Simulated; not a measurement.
# One crystal, many levels of theory: LaVO4 (P2_1/c), part 3 of 3

Aim: the gap of LaVO4 (P2_1/c) at several levels of theory on one structure, with the time that each takes.

Density functionals, hybrids and G0W0, plane waves, PAW. Known limits of the many-body steps: finite bands, screening cutoff and k mesh; no spin-orbit coupling in G0W0; no spin polarisation; screening cutoff under 40 eV in some runs.

So far. Step 8 (G0W0@HSE06, 2×2×2 mesh, 462 empty bands, screening to …): Over all 8 irreducible mesh points the G0W0 gap is 6.196 eV, from k = (-0.500, 0.000, 0.000) to k = (-0.500, -0.500, 0.000). The HSE06 gap of this run on the mesh is 5.144 eV. The two states that bound the G0W0 gap lie that far apart at the start, so the correction of the gap is 6.196 − 5.144 = +1.052 eV. G0W0@HSE06 against G0W0@r2SCAN with 558 bands (a further run, in the table below): 6.196 − 5.882 = +0.314 eV.

In doubt: masses and optical values from hybrid runs of this build are listed as unsure (step 8), which bears on the screening that GW takes from such a start.

**10. All levels together**

Each gap is the least one over the points named; times are wall times on shared hosts, not benchmarks. A G0W0 time includes the run's own self-consistent start. Runs with listed points see these and the mesh alone, so an edge that moves elsewhere is missed. Rows marked * are further runs, not shown as steps, whose inputs differ from the G0W0 step on the same start in the columns given; solver thresholds can differ too. Rows marked ? have an edge level that the program doubts.

```
        level   mesh       files, cutoff  bands summed, screening                         points  gap (eV)             valence top        conduction bottom  least direct gap (eV)   time
          LDA  4×4×4  soft_2 PAW, 420 eV                        -         mesh and listed points     3.482  (-0.500, 0.000, 0.000)   (-0.500, 0.350, 0.000)                  3.572  3.2 s
       r2SCAN  4×4×4  soft_2 PAW, 500 eV                        -                  mesh and path     3.913  (-0.500, 0.000, 0.000)   (-0.500, 0.350, 0.000)                  3.997  8.2 s
   r2SCAN+SOC  4×4×4  soft_2 PAW, 500 eV                        -         mesh and listed points     3.913  (-0.500, 0.000, 0.000)   (-0.500, 0.350, 0.000)                  3.996  8.8 s
        HSE06  4×2×2  soft_2 PAW, 420 eV                        -         mesh and listed points     5.123  (-0.500, 0.000, 0.000)   (-0.500, 0.350, 0.000)                  5.224   27 s
         PBE0  4×2×2  soft_2 PAW, 420 eV                        -         mesh and listed points     5.896  (-0.500, 0.000, 0.000)   (-0.500, 0.350, 0.000)                  5.999   28 s
G0W0@r2SCAN*?  2×2×2  soft_2 PAW, 500 eV               259, 36 eV  all 8 irreducible mesh points     6.362  (-0.500, 0.000, 0.000)  (-0.500, -0.500, 0.000)                  6.476  6.2 s
 G0W0@r2SCAN*  2×2×2  soft_2 PAW, 500 eV               558, 72 eV  all 8 irreducible mesh points     5.882  (-0.500, 0.000, 0.000)  (-0.500, -0.500, 0.000)                  5.987   11 s
  G0W0@r2SCAN  2×2×2  soft_2 PAW, 500 eV             1091, 120 eV  all 8 irreducible mesh points     5.775  (-0.500, 0.000, 0.000)  (-0.500, -0.500, 0.000)                  5.873   22 s
   G0W0@HSE06  2×2×2  soft_2 PAW, 420 eV               558, 72 eV  all 8 irreducible mesh points     6.196  (-0.500, 0.000, 0.000)  (-0.500, -0.500, 0.000)                  6.324   47 s
     G0W0@LDA  2×2×2  soft_2 PAW, 420 eV               558, 72 eV  all 8 irreducible mesh points     5.867  (-0.500, 0.000, 0.000)  (-0.500, -0.500, 0.000)                  5.970  7.9 s
```

Computed less measured, in eV, for the reports listed at the start; nothing is added to the computed values:

```
                                              row  computed (eV)  3.5 ± 0.2 eV (quoted 2021)  3.4 eV (2021)
                                         LDA, gap          3.482                      −0.018         +0.082
                                      r2SCAN, gap          3.913                      +0.413         +0.513
                                  r2SCAN+SOC, gap          3.913                      +0.413         +0.513
                                       HSE06, gap          5.123                      +1.623         +1.723
                                        PBE0, gap          5.896                      +2.396         +2.496
             G0W0@r2SCAN (1091 bands, 2×2×2), gap          5.775                      +2.275         +2.375
                                  G0W0@HSE06, gap          6.196                      +2.696         +2.796
                                    G0W0@LDA, gap          5.867                      +2.367         +2.467
G0W0@r2SCAN (1091 bands, 2×2×2), least direct gap          5.873                      +2.373         +2.473
                     G0W0@HSE06, least direct gap          6.324                      +2.824         +2.924
                       G0W0@LDA, least direct gap          5.970                      +2.470         +2.570
```

**11. Summary of results**

```
LDA, over mesh and listed points                                    : 3.482 eV
r2SCAN, over mesh and path                                          : 3.913 eV
r2SCAN+SOC, over mesh and listed points                             : 3.913 eV
HSE06, over mesh and listed points                                  : 5.123 eV
PBE0, over mesh and listed points                                   : 5.896 eV
G0W0@r2SCAN (1091 bands, 2×2×2), over all 8 irreducible mesh points : 5.775 eV
G0W0@HSE06, over all 8 irreducible mesh points                      : 6.196 eV
G0W0@LDA, over all 8 irreducible mesh points                        : 5.867 eV
known limits                                                        : finite bands, screening cutoff and k mesh; no spin-orbit coupling in G0W0; no spin polarisation; screening cutoff under 40 eV in some runs
```

**Reading.** The rows run from 3.482 eV (LDA) to 6.362 eV (G0W0@r2SCAN (259 bands, 2×2×2)). They differ in mesh, plane-wave cutoff, bands and screening cutoff of G0W0 and the points over which the gap was sought as well as in level, so only pairs that share these are like for like. r2SCAN+SOC against r2SCAN: 3.913 − 3.913 = +0.000 eV, with the same mesh, set of files (read in its fully relativistic form for the spin-orbit run) and cutoff, and both edges at the same k points. The spin-orbit run sees mesh and listed points alone, so its gap is an upper bound: the coupling can move an edge off these points, and the change over the zone, its sign included where it is small, is not known. PBE0 against HSE06: 5.896 − 5.123 = +0.773 eV, with the same mesh, files and cutoff, and both edges at the same k points. G0W0@LDA against G0W0@HSE06 with 558 bands: 5.867 − 6.196 = −0.329 eV, with the same mesh, files and cutoffs, and both edges at the same k points. G0W0@r2SCAN (1091 bands, 2×2×2) moves the gap of its own start on the mesh by 5.775 − 3.930 = +1.845 eV, between the same two levels. Over mesh and path, r2SCAN puts the conduction bottom at k = (-0.500, 0.350, 0.000), where no G0W0 correction was computed. The G0W0 gap over the whole zone is therefore not known from this run; at its settings it can only be equal to or under the 5.775 eV found, and no correction is carried over from another point. For the start itself the gap is 3.913 eV over mesh and path and 3.930 eV on the mesh of the G0W0 run, in runs that differ in mesh (4×4×4 and 2×2×2). G0W0@HSE06 moves the gap of its own start on the mesh by 6.196 − 5.144 = +1.052 eV, between the same two levels. Over mesh and listed points, HSE06 puts the conduction bottom at k = (-0.500, 0.350, 0.000), where no G0W0 correction was computed. The G0W0 gap over the whole zone is therefore not known from this run; at its settings it can only be equal to or under the 6.196 eV found, and no correction is carried over from another point. For the start itself the gap is 5.123 eV over mesh and listed points and 5.144 eV on the mesh of the G0W0 run, in runs that differ in mesh (4×2×2 and 2×2×2). G0W0@LDA moves the gap of its own start on the mesh by 5.867 − 3.497 = +2.370 eV, between the same two levels. Over mesh and listed points, LDA puts the conduction bottom at k = (-0.500, 0.350, 0.000), where no G0W0 correction was computed. The G0W0 gap over the whole zone is therefore not known from this run; at its settings it can only be equal to or under the 5.867 eV found, and no correction is carried over from another point. For the start itself the gap is 3.482 eV over mesh and listed points and 3.497 eV on the mesh of the G0W0 run, in runs that differ in mesh (4×4×4 and 2×2×2). What spin-orbit coupling does to the G0W0 levels was not computed, so no sum with the G0W0 gap is formed. Against experiment, G0W0@r2SCAN (1091 bands, 2×2×2) at 5.775 eV lies +2.275 eV from 3.5 ± 0.2 eV (quoted 2021) and +2.375 eV from 3.4 eV (2021). The measured 3.4 eV lies under even the LDA gap of 3.482 eV; these runs do not show why. The reports themselves run from 3.4 eV to 3.5 ± 0.2 eV. The differences hold parts that these runs do not separate: finite bands, cutoffs and mesh, points of the zone that were not corrected, the start of G0W0, spin-orbit coupling missing from it, static nuclei, no electron-hole attraction, and what each experiment reads as the gap. How much each gives is not known from the steps shown. For G0W0@r2SCAN: from 259 bands and 36 eV to 1091 bands and 120 eV the gap moves by 5.775 − 6.362 = −0.587 eV (rung by rung 6.362, 5.882, 5.775 eV); bands and screening cutoff rise together, so their parts are not told apart. An edge row is in doubt in the run with 259 bands, so no limit is drawn and it is not known. The other G0W0 rows are shown at one basis each (558 bands), so their distance from the limit is not known here. For G0W0@LDA: the program marks 20 of the 64 corrected levels as in doubt (energies apart), neither edge state among them. The G0W0 runs are scalar-relativistic. The runs have no spin polarisation, and the cell holds V; whether a magnetic state lies lower is not shown here. Where d states form a band edge, one-shot GW is known to depend on its start; the orbital character of the edges was not analysed here. The cell holds La; where the f levels lie against the gap was not analysed here. No pair of G0W0 runs that differ in the mesh alone is shown (2×2×2 is a supercell whose nearest images lie 13 Å apart), so the error from the mesh is not known here. G0W0@r2SCAN runs of this series with other atomic data on the same mesh, not shown as steps, give 5.867 eV (hard PAW, 1050 eV, 558 bands, screening to 72 eV; the table's row with the same empty bands and screening cutoff has 5.882 eV); where bands and cutoffs differ too, the part of the files is not isolated. A screening cutoff under 40 eV is crude: G0W0@r2SCAN with 259 bands at 36 eV.

Wall times in the study that this comes from, which may hold more runs than are used here (LaVO4, 24 atoms), all on 1 × NVIDIA GB200 (shared by up to 2 runs) with 24 threads of Arm Neoverse V2, shared host:

| run | level | k-mesh | cutoff | empty bands | screening cutoff | frequencies | wall time |
| --- | --- | --- | --- | --- | --- | --- | --- |
| SCF and bands | r2SCAN | 4×4×4 | 500 eV | – | – | – | 8.2 s |
| G0W0 | r2SCAN | 2×2×2 | 500 eV | 995 | 120 eV | contour deformation | 22 s |
| SCF and bands | HSE06 | 4×2×2 | 420 eV | – | – | – | 27 s |
| SCF and bands | r2SCAN, spin-orbit | 4×4×4 | 500 eV | – | – | – | 8.8 s |
| G0W0 | r2SCAN | 2×2×2 | 500 eV | 163 | 36 eV | contour deformation | 6.2 s |
| G0W0 | r2SCAN | 2×2×2 | 500 eV | 462 | 72 eV | contour deformation | 11 s |
| G0W0 | HSE06 | 2×2×2 | 420 eV | 462 | 72 eV | contour deformation | 47 s |
| G0W0 | r2SCAN | 2×2×2 | 1050 eV | 462 | 72 eV | contour deformation | 17 s |
| SCF and bands | PBE0 | 4×2×2 | 420 eV | – | – | – | 28 s |
| SCF and bands | LDA | 4×4×4 | 420 eV | – | – | – | 3.2 s |
| G0W0 | LDA | 2×2×2 | 420 eV | 462 | 72 eV | contour deformation | 7.9 s |

[Paths, hosts, dates, memory and timing lines, banners, echoed tables and standing remarks are left out of the program output.]

[Logs are printed without paths, hosts, clocks, repeated set-up lines and the standing remarks that a program may print on its own settings, such as how far it seeks lower states.]

[Runs of the session that timed out or met a known fault of the program may be left out.]

[Cells called generated may have been cut or substituted from an entry of the Crystallography Open Database or the Materials Project.]

[Hosts, paths, dates, database ids (printed as entryN), source tags and the programs' standing remarks are cut or masked in the printed files.]

[Where an RPA ε∞ is given, it is that of the G0W0 mesh and is not shown converged in it. Names of k-points follow the symmetry that the program found, which can be lower than the space group named. Band edges on a path are those of the sampled points; other points can move an edge, and change direct to indirect where valleys lie close.]

[Hybrid gaps are those of their k-mesh and are not shown converged in it.]
